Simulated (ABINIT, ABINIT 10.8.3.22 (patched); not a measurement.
**How the form of the self-energy moves the gap of InP (F-43m)**

How much does the gap of InP (F-43m) depend on the approximation to the self-energy?

Main program and level: ABINIT 10.8.3.22 (patched build); LDA and many-body steps on it, plane waves.

The database entry behind the starting cell differs from later determinations by our own check (0.1 to 0.3 % short, probably kX units), so it need not match the best structure at ambient conditions.

### Step 1. The structure

The structure is cubic, space group F-43m (No. 216). The conventional cell has a = 5.861 Å, b = 5.861 Å, c = 5.861 Å, α = 90.00°, β = 90.00°, γ = 90.00°. Nearest to In lie 4 P at 2.54 Å. Nearest to P lie 4 In at 2.54 Å. Farther neighbours are not listed.

The cell and positions come from the Crystallography Open Database and are kept as given unless a step says otherwise.

### Step 2. Empty states on the mesh, 4×4×4 mesh, 51 bands

This step: ABINIT 10.8.3.22 (patched build); DFT, LDA, plane waves, norm-conserving pseudopotentials.

The sums over transitions need many empty states on a uniform mesh; this step solves for them.

run.abi

```
acell 3*1.0 Angstrom
rprim 
  0.000000000000 2.930500000000 2.930500000000
  2.930500000000 -0.000000000000 2.930500000000
  2.930500000000 2.930500000000 0.000000000000
ntypat 2
znucl 49 15
natom 2
typat 1 2
xred 
  0.000000000000 0.000000000000 0.000000000000
  0.250000000000 0.250000000000 0.250000000000
pp_dirpath "pseudos"
pseudos "In.upf, P.upf"
ecut 31
ngkpt 4 4 4
nshiftk 1
shiftk 0 0 0
kptopt 1
chksymbreak 0
iscf -2
irdden 1
istwfk *1
nband 51
nbdbuf 4
tolwfr 1e-09
nstep 60
prtvol 0
indata_prefix "in"
outdata_prefix "out"
tmpdata_prefix "tmp"
```

Command:

```sh
abinit run.abi > log
```

Numbers of over 12 decimals in the logs are rounded to 6 here.

The program printed:

```text
.Version 10.8.3.22 of ABINIT. v10.8.2 released Aug 2026.

 Symmetries : space group F-4 3 m (#216); Bravais cF (face-center cubic)
[... echo of the input left out ...]
== DATASET  1 ==================================================================
-   mpi_nproc: 1, omp_nthreads: -1 (-1 if OMP is not activated)

--- !DatasetInfo
iteration_state: {dtset: 1, }
dimensions: {natom: 2, nkpt: 8, mband: 51, nsppol: 1, nspinor: 1, nspden: 1, mpw: 2826, }
cutoff_energies: {ecut:  31.0, pawecutdg:  -1.0, }
[...]
1.37132    1.39591    1.39591    1.43224    1.43224    1.43224    1.45662    1.52785
   1.52785    1.52785    1.56972    1.56972    1.56972    1.58743    1.58743    1.58743
   1.63113    1.63119    1.63205
 prteigrs : prtvol=0 or 1, do not print more k-points.

== END DATASET(S) ==============================================================
================================================================================

 -outvars: echo values of variables after computation  --------
            nband          51
             nkpt           8
          spgroup         216
 [... the other variables as echoed above ...]

 Calculation completed.
```

Elapsed: 34 s, on 1 MPI rank of Intel Xeon Platinum 8259CL at 2.50GHz (Skylake/Cascade Lake), shared host; peak memory 0.08 GiB.

This step gave:

- gap: 0.4833 eV
- k of the valence top: 0, 0, 0
- k of the conduction bottom: 0, 0, 0
- least direct gap: 0.4833 eV
- k points computed: 8
- lowest point of the top converged band, above the valence top: 38.78 eV

On this mesh the gap is 0.483 eV.

The density comes from a self-consistent run that is not shown.

### Step 3. Screening, 4×4×4 mesh, 47 bands, screening to 122.5 eV

The RPA dielectric matrix is built and inverted for each q.

This step: RPA screening on LDA, plane waves, norm-conserving pseudopotentials.

Edit run.abi of step 2 so:

```diff
@@ -20,10 +20,11 @@
 chksymbreak 0
-iscf -2
-irdden 1
 istwfk *1
-nband 51
-nbdbuf 4
-tolwfr 1e-09
-nstep 60
-prtvol 0
+occopt 1
+irdwfk 1
+optdriver 3
+nband 47
+ecuteps 4.5
+inclvkb 2
+awtr 1
+symchi 1
 indata_prefix "in"
```

Command:

```sh
abinit run.abi > log
```

The program printed:

```text
.Version 10.8.3.22 of ABINIT. v10.8.2 released Aug 2026.

 Symmetries : space group F-4 3 m (#216); Bravais cF (face-center cubic)
[... echo of the input left out ...]
== DATASET  1 ==================================================================
-   mpi_nproc: 1, omp_nthreads: -1 (-1 if OMP is not activated)

--- !DatasetInfo
iteration_state: {dtset: 1, }
dimensions: {natom: 2, nkpt: 8, mband: 47, nsppol: 1, nspinor: 1, nspden: 1, mpw: 2826, }
cutoff_energies: {ecut:  31.0, pawecutdg:  -1.0, }
electrons: {nelect:   1.80000000E+01, charge:   0.00000000E+00, occopt:   1.00000000E+00, tsmear:   1.00000000E-02, }

 SCREENING: Calculation of the susceptibility and dielectric matrices

 Based on a program developped by R.W. Godby, V. Olevano, G. Onida, and L. Reining.
 Incorporated in ABINIT by V. Olevano, G.-M. Rignanese, and M. Torrent.
.Using double precision arithmetic ; gwpc =  8

[... cell and pseudopotentials left out ...]
--------------------------------------------------------------------------------

 ==== K-mesh for the wavefunctions ====
 Number of points in the irreducible wedge :     8
[... list of points left out ...]
 Together with 24 symmetry operations and time-reversal symmetry
 yields    64 points in the full Brillouin Zone.

 ==== Q-mesh for the screening function ====
 Number of points in the irreducible wedge :     8
[... list of points left out ...]
 Together with 24 symmetry operations and time-reversal symmetry
 yields    64 points in the full Brillouin Zone.

 setmesh: FFT mesh size selected  =    27x   27x   27
          total number of points  =        19683

 vcoul_init : cutoff-mode = AUXILIARY_FUNCTION
 q-points for optical limit:   1
     1)      0.000010    0.000020    0.000030

- screening: taking advantage of time-reversal symmetry
- Maximum band index for partially occupied states nbvw = 9
- Remaining bands to be divided among processors   nbcw = 38
- Number of bands treated by each node ~38

 Number of electrons calculated from density =   18.0000; Expected =   18.0000
 average of density, n =  0.052993
 r_s =    1.6516
 omega_plasma =   22.2058 [eV]

 calculating chi0 at frequencies [eV] :
  1    0.000000E+00    0.000000E+00
  2    0.000000E+00    2.220578E+01

--------------------------------------------------------------------------------
  q-point number  1        q = ( 0.000000, 0.000000, 0.000000) [r.l.u.]
--------------------------------------------------------------------------------
[... chi0 elements left out ...]
 For q-point:  0.000010 0.000020 0.000030
  dielectric constant = 105.0358
  dielectric constant without local fields = 111.7082

  Average fulfillment of the sum rule on Im[epsilon] for q-point    1 :     50.74  [%]
[... wings left out ...]
  q-point number  2        q = ( 0.250000, 0.000000, 0.000000) [r.l.u.]
--------------------------------------------------------------------------------
[... chi0 elements left out ...]
  Average fulfillment of the sum rule on Im[epsilon] for q-point    2 :     73.04  [%]

 [... 6 further q-points ...]
```

It took 27 s on 1 MPI rank; peak memory 0.2 GiB.

Numbers from this step:

- ε∞ with local fields, on this mesh, along the program's q direction: 105.0
- the same without local fields: 111.7
- plasma frequency: 22.21 eV
- plane waves in the screening matrix: 169

Local fields lower ε∞ by 6 %. The value itself is an artefact of the mesh, where one narrow direct gap carries too much weight.

### Step 4. G0W0, Godby-Needs plasmon pole

The self-energy is evaluated for the states that the input lists, and the levels follow from it, in one-shot runs by the linearised quasiparticle equation.

This step: G0W0 on LDA, plane waves, norm-conserving pseudopotentials.

Edit run.abi of step 3 so:

```diff
@@ -23,8 +23,15 @@
 irdwfk 1
-optdriver 3
+optdriver 4
 nband 47
+gwcalctyp 0
+ecutsigx 31
+symsigma 1
+nkptgw 1
+kptgw 
+  0.0000000000 0.0000000000 0.0000000000
+bdgw 
+  7 13
 ecuteps 4.5
-inclvkb 2
-awtr 1
-symchi 1
+irdscr 1
+ppmodel 1
 indata_prefix "in"
```

Command:

```sh
abinit run.abi > log
```

The program printed:

```text
.Version 10.8.3.22 of ABINIT. v10.8.2 released Aug 2026.

 Symmetries : space group F-4 3 m (#216); Bravais cF (face-center cubic)
[... echo of the input left out ...]
== DATASET  1 ==================================================================
-   mpi_nproc: 1, omp_nthreads: -1 (-1 if OMP is not activated)

--- !DatasetInfo
iteration_state: {dtset: 1, }
dimensions: {natom: 2, nkpt: 8, mband: 47, nsppol: 1, nspinor: 1, nspden: 1, mpw: 2826, }
cutoff_energies: {ecut:  31.0, pawecutdg:  -1.0, }
electrons: {nelect:   1.80000000E+01, charge:   0.00000000E+00, occopt:   1.00000000E+00, tsmear:   1.00000000E-02, }

 SIGMA: Calculation of the GW corrections

 Based on a program developped by R.W. Godby, V. Olevano, G. Onida, and L. Reining.
 Incorporated in ABINIT by V. Olevano, G.-M. Rignanese, and M. Torrent.
.Using double precision arithmetic ; gwpc =  8

[... cell and pseudopotentials left out ...]
--------------------------------------------------------------------------------

 ==== K-mesh for the wavefunctions ====
 Number of points in the irreducible wedge :     8
[... list of points left out ...]
 Together with 24 symmetry operations and time-reversal symmetry
 yields    64 points in the full Brillouin Zone.

 ==== Q-mesh for screening function ====
 Number of points in the irreducible wedge :     8
[... list of points left out ...]
 Together with 24 symmetry operations and time-reversal symmetry
 yields    64 points in the full Brillouin Zone.

 vcoul_init : cutoff-mode = AUXILIARY_FUNCTION
 q-points for optical limit:   1
     1)      0.000010    0.000020    0.000030
 setmesh: FFT mesh size selected  =    40x   40x   40
          total number of points  =        64000

 Number of electrons calculated from density =   18.0000; Expected =   18.0000
 average of density, n =  0.052993
 r_s =    1.6516
 omega_plasma =   22.2058 [eV]

 === KS Band Gaps ===
  >>>> For spin  1
   Minimum direct gap =   0.4832 [eV], located at k-point      :   0.0000  0.0000  0.0000
   Fundamental gap    =   0.4832 [eV], Top of valence bands at :   0.0000  0.0000  0.0000
                                       Bottom of conduction at :   0.0000  0.0000  0.0000
 SIGMA fundamental parameters:
 PLASMON POLE MODEL  1
 number of plane-waves for SigmaX                 2741
 number of plane-waves for SigmaC and W            169
 number of plane-waves for wavefunctions          2741
 number of bands                                    47
 number of independent spin polarizations            1
 number of spinorial components                      1
 number of k-points in IBZ                           8
 number of q-points in IBZ                           8
 number of symmetry operations                      24
 number of k-points in BZ                           64
 number of q-points in BZ                           64
 number of frequencies for dSigma/dE                 9
 frequency step for dSigma/dE [eV]                0.25
 number of omega for Sigma on real axis              0
 max omega for Sigma on real axis  [eV]           0.00
 zcut for avoiding poles [eV]                     0.10

 EPSILON^-1 parameters (SCR file):
 dimension of the eps^-1 matrix on file            169
 dimension of the eps^-1 matrix used               169
 number of plane-waves for wavefunctions          2741
 number of bands                                    47
 number of q-points in IBZ                           8
 number of frequencies                               2
 number of real frequencies                          1
 number of imag frequencies                          1

 matrix elements of self-energy operator (all in [eV])

 Perturbative Calculation

--- !SelfEnergy_ee
iteration_state: {dtset: 1, }
kpoint     : [   0.000,    0.000,    0.000, ]
spin       : 1
KS_gap     :    0.483
QP_gap     :    0.947
Delta_QP_KS:    0.464
data: !SigmaeeData |
     Band     E0 <VxcDFT>   SigX SigC(E0)      Z dSigC/dE  Sig(E)    E-E0       E
        7   4.304 -12.469 -14.141   1.632   0.772  -0.295 -12.500  -0.031   4.273
        8   4.304 -12.469 -14.141   1.632   0.772  -0.295 -12.500  -0.031   4.273
        9   4.304 -12.469 -14.141   1.632   0.772  -0.295 -12.500  -0.031   4.273
       10   4.788 -11.577  -7.635  -3.391   0.785  -0.274 -11.144   0.433   5.220
       11   8.264 -10.509  -6.421  -3.655   0.790  -0.266 -10.167   0.342   8.607
       12   8.264 -10.509  -6.421  -3.655   0.790  -0.266 -10.167   0.342   8.607
       13   8.264 -10.509  -6.421  -3.655   0.790  -0.266 -10.167   0.342   8.607

== END DATASET(S) ==============================================================
================================================================================

 -outvars: echo values of variables after computation  --------
           etotal      0.0000000000E+00
            nband          47
             nkpt           8
          spgroup         216
 [... the other variables as echoed above ...]

 Calculation completed.
```

The job ended after 7.6 s (1 MPI rank; peak memory 0.21 GiB).

Numbers from this step:

- G0W0 gap on the points computed: 0.9470 eV
- starting gap on the mesh: 0.4833 eV
- k of the valence top: 0, 0, 0
- k of the conduction bottom: 0, 0, 0
- Z at the valence top: 0.772
- Z at the conduction bottom: 0.785
- least direct G0W0 gap on the computed points: 0.9470 eV

The gap on the mesh goes from 0.48 eV to 0.95 eV, a correction of +0.46 eV.

### Step 5. G0W0, Hybertsen-Louie plasmon pole

Edit run.abi of step 4 so:

```diff
@@ -35,3 +35,3 @@
 irdscr 1
-ppmodel 1
+ppmodel 2
 indata_prefix "in"
```

Command:

```sh
abinit run.abi > log
```

The program printed:

```text
.Version 10.8.3.22 of ABINIT. v10.8.2 released Aug 2026.

 Symmetries : space group F-4 3 m (#216); Bravais cF (face-center cubic)
[... echo of the input left out ...]
== DATASET  1 ==================================================================
-   mpi_nproc: 1, omp_nthreads: -1 (-1 if OMP is not activated)

--- !DatasetInfo
iteration_state: {dtset: 1, }
dimensions: {natom: 2, nkpt: 8, mband: 47, nsppol: 1, nspinor: 1, nspden: 1, mpw: 2826, }
cutoff_energies: {ecut:  31.0, pawecutdg:  -1.0, }
electrons: {nelect:   1.80000000E+01, charge:   0.00000000E+00, occopt:   1.00000000E+00, tsmear:   1.00000000E-02, }

 SIGMA: Calculation of the GW corrections

 Based on a program developped by R.W. Godby, V. Olevano, G. Onida, and L. Reining.
 Incorporated in ABINIT by V. Olevano, G.-M. Rignanese, and M. Torrent.
.Using double precision arithmetic ; gwpc =  8

[... cell and pseudopotentials left out ...]
--------------------------------------------------------------------------------

 ==== K-mesh for the wavefunctions ====
 Number of points in the irreducible wedge :     8
[... list of points left out ...]
 Together with 24 symmetry operations and time-reversal symmetry
 yields    64 points in the full Brillouin Zone.

 ==== Q-mesh for screening function ====
 Number of points in the irreducible wedge :     8
[... list of points left out ...]
 Together with 24 symmetry operations and time-reversal symmetry
 yields    64 points in the full Brillouin Zone.

 vcoul_init : cutoff-mode = AUXILIARY_FUNCTION
 q-points for optical limit:   1
     1)      0.000010    0.000020    0.000030
 setmesh: FFT mesh size selected  =    40x   40x   40
          total number of points  =        64000

 Number of electrons calculated from density =   18.0000; Expected =   18.0000
[...]
number of q-points in BZ                           64
 number of frequencies for dSigma/dE                 9
 frequency step for dSigma/dE [eV]                0.25
 number of omega for Sigma on real axis              0
 max omega for Sigma on real axis  [eV]           0.00
 zcut for avoiding poles [eV]                     0.10

 EPSILON^-1 parameters (SCR file):
 dimension of the eps^-1 matrix on file            169
 dimension of the eps^-1 matrix used               169
 number of plane-waves for wavefunctions          2741
 number of bands                                    47
 number of q-points in IBZ                           8
 number of frequencies                               2
 number of real frequencies                          1
 number of imag frequencies                          1

 matrix elements of self-energy operator (all in [eV])

 Perturbative Calculation

--- !SelfEnergy_ee
iteration_state: {dtset: 1, }
kpoint     : [   0.000,    0.000,    0.000, ]
spin       : 1
KS_gap     :    0.483
QP_gap     :    0.959
Delta_QP_KS:    0.476
data: !SigmaeeData |
     Band     E0 <VxcDFT>   SigX SigC(E0)      Z dSigC/dE  Sig(E)    E-E0       E
        7   4.304 -12.469 -14.141   1.352   0.825  -0.213 -12.733  -0.263   4.041
        8   4.304 -12.469 -14.141   1.352   0.825  -0.213 -12.733  -0.263   4.041
        9   4.304 -12.469 -14.141   1.352   0.825  -0.213 -12.733  -0.263   4.041
       10   4.788 -11.577  -7.635  -3.687   0.831  -0.203 -11.364   0.213   5.000
       11   8.264 -10.509  -6.421  -3.808   0.834  -0.199 -10.276   0.234   8.498
       12   8.264 -10.509  -6.421  -3.808   0.834  -0.199 -10.276   0.234   8.498
       13   8.264 -10.509  -6.421  -3.808   0.834  -0.199 -10.276   0.234   8.498

== END DATASET(S) ==============================================================
================================================================================

 -outvars: echo values of variables after computation  --------
           etotal      0.0000000000E+00
            nband          47
             nkpt           8
          spgroup         216
 [... the other variables as echoed above ...]

 Calculation completed.
```

Elapsed: 8.3 s, on 1 MPI rank; peak memory 0.21 GiB.

Numbers from this step:

| Quantity | Value |
| --- | --- |
| G0W0 gap on the points computed | 0.9590 eV |
| starting gap on the mesh | 0.4833 eV |
| k of the valence top | 0, 0, 0 |
| k of the conduction bottom | 0, 0, 0 |
| Z at the valence top | 0.825 |
| Z at the conduction bottom | 0.831 |
| least direct G0W0 gap on the computed points | 0.9590 eV |

Against G0W0 in ABINIT (4×4×4 mesh, 47 bands, screening to 122.5 eV, Godby-Needs plasmon pole), the gap moves by +0.012 eV.

### Step 6. G0W0, von der Linden-Horsch plasmon pole

Edit run.abi of step 5 so:

```diff
@@ -35,3 +35,3 @@
 irdscr 1
-ppmodel 2
+ppmodel 3
 indata_prefix "in"
```

Command:

```sh
abinit run.abi > log
```

The program printed:

```text
.Version 10.8.3.22 of ABINIT. v10.8.2 released Aug 2026.

 Symmetries : space group F-4 3 m (#216); Bravais cF (face-center cubic)
[... echo of the input left out ...]
== DATASET  1 ==================================================================
-   mpi_nproc: 1, omp_nthreads: -1 (-1 if OMP is not activated)

--- !DatasetInfo
iteration_state: {dtset: 1, }
dimensions: {natom: 2, nkpt: 8, mband: 47, nsppol: 1, nspinor: 1, nspden: 1, mpw: 2826, }
cutoff_energies: {ecut:  31.0, pawecutdg:  -1.0, }
[...]
11   8.264 -10.509  -6.421  -3.854   0.840  -0.191 -10.313   0.197   8.461
       12   8.264 -10.509  -6.421  -3.854   0.840  -0.191 -10.313   0.197   8.461
       13   8.264 -10.509  -6.421  -3.854   0.840  -0.191 -10.313   0.197   8.461

== END DATASET(S) ==============================================================
================================================================================

 -outvars: echo values of variables after computation  --------
           etotal      0.0000000000E+00
            nband          47
             nkpt           8
          spgroup         216
 [... the other variables as echoed above ...]

 Calculation completed.
```

Wall time 5.3 s (1 MPI rank); peak memory 0.21 GiB.

Numbers from this step:

```
G0W0 gap on the points computed              : 0.9190 eV
starting gap on the mesh                     : 0.4833 eV
k of the valence top                         : 0, 0, 0
k of the conduction bottom                   : 0, 0, 0
least direct G0W0 gap on the computed points : 0.9190 eV
```

Against G0W0 in ABINIT (4×4×4 mesh, 47 bands, screening to 122.5 eV, Godby-Needs plasmon pole), the gap moves by −0.028 eV.

### Step 7. G0W0, Engel-Farid plasmon pole

Edit run.abi of step 6 so:

```diff
@@ -35,3 +35,3 @@
 irdscr 1
-ppmodel 3
+ppmodel 4
 indata_prefix "in"
```

Command:

```sh
abinit run.abi > log
```

The program printed:

```text
.Version 10.8.3.22 of ABINIT. v10.8.2 released Aug 2026.

 Symmetries : space group F-4 3 m (#216); Bravais cF (face-center cubic)
[... echo of the input left out ...]
== DATASET  1 ==================================================================
-   mpi_nproc: 1, omp_nthreads: -1 (-1 if OMP is not activated)

--- !DatasetInfo
iteration_state: {dtset: 1, }
dimensions: {natom: 2, nkpt: 8, mband: 47, nsppol: 1, nspinor: 1, nspden: 1, mpw: 2826, }
cutoff_energies: {ecut:  31.0, pawecutdg:  -1.0, }
[...]
11   8.264 -10.509  -6.421  -3.711   0.799  -0.251 -10.208   0.301   8.566
       12   8.264 -10.509  -6.421  -3.711   0.799  -0.251 -10.208   0.301   8.566
       13   8.264 -10.509  -6.421  -3.711   0.799  -0.251 -10.208   0.301   8.566

== END DATASET(S) ==============================================================
================================================================================

 -outvars: echo values of variables after computation  --------
           etotal      0.0000000000E+00
            nband          47
             nkpt           8
          spgroup         216
 [... the other variables as echoed above ...]

 Calculation completed.
```

It took 5.2 s on 1 MPI rank; peak memory 0.21 GiB.

Numbers from this step:

```
G0W0 gap on the points computed              : 0.8790 eV
starting gap on the mesh                     : 0.4833 eV
k of the valence top                         : 0, 0, 0
k of the conduction bottom                   : 0, 0, 0
least direct G0W0 gap on the computed points : 0.8790 eV
```

Against G0W0 in ABINIT (4×4×4 mesh, 47 bands, screening to 122.5 eV, Godby-Needs plasmon pole), the gap moves by −0.068 eV.

[end of part 1 of 2]

[Paths, hosts, dates, memory and timing lines, banners, echoed tables and standing remarks are left out of the program output.]

[Logs are printed without paths, hosts, clocks, repeated set-up lines and the standing remarks that a program may print on its own settings, such as how far it seeks lower states.]

[Runs of the session that timed out or met a known fault of the program may be left out.]

[Hosts, paths, dates, database ids (printed as entryN), source tags and the programs' standing remarks are cut or masked in the printed files.]

[G0W0 gaps are taken among the corrected bands and points alone; a level outside them can change the order at an edge.]

[Where the unnamed code stands beside ABINIT at settings called matched, ABINIT's density can come from a denser mesh and the files from another edition; pairs whose starting gaps differed by over 0.03 eV were left out, so agreement reads better than it is.]
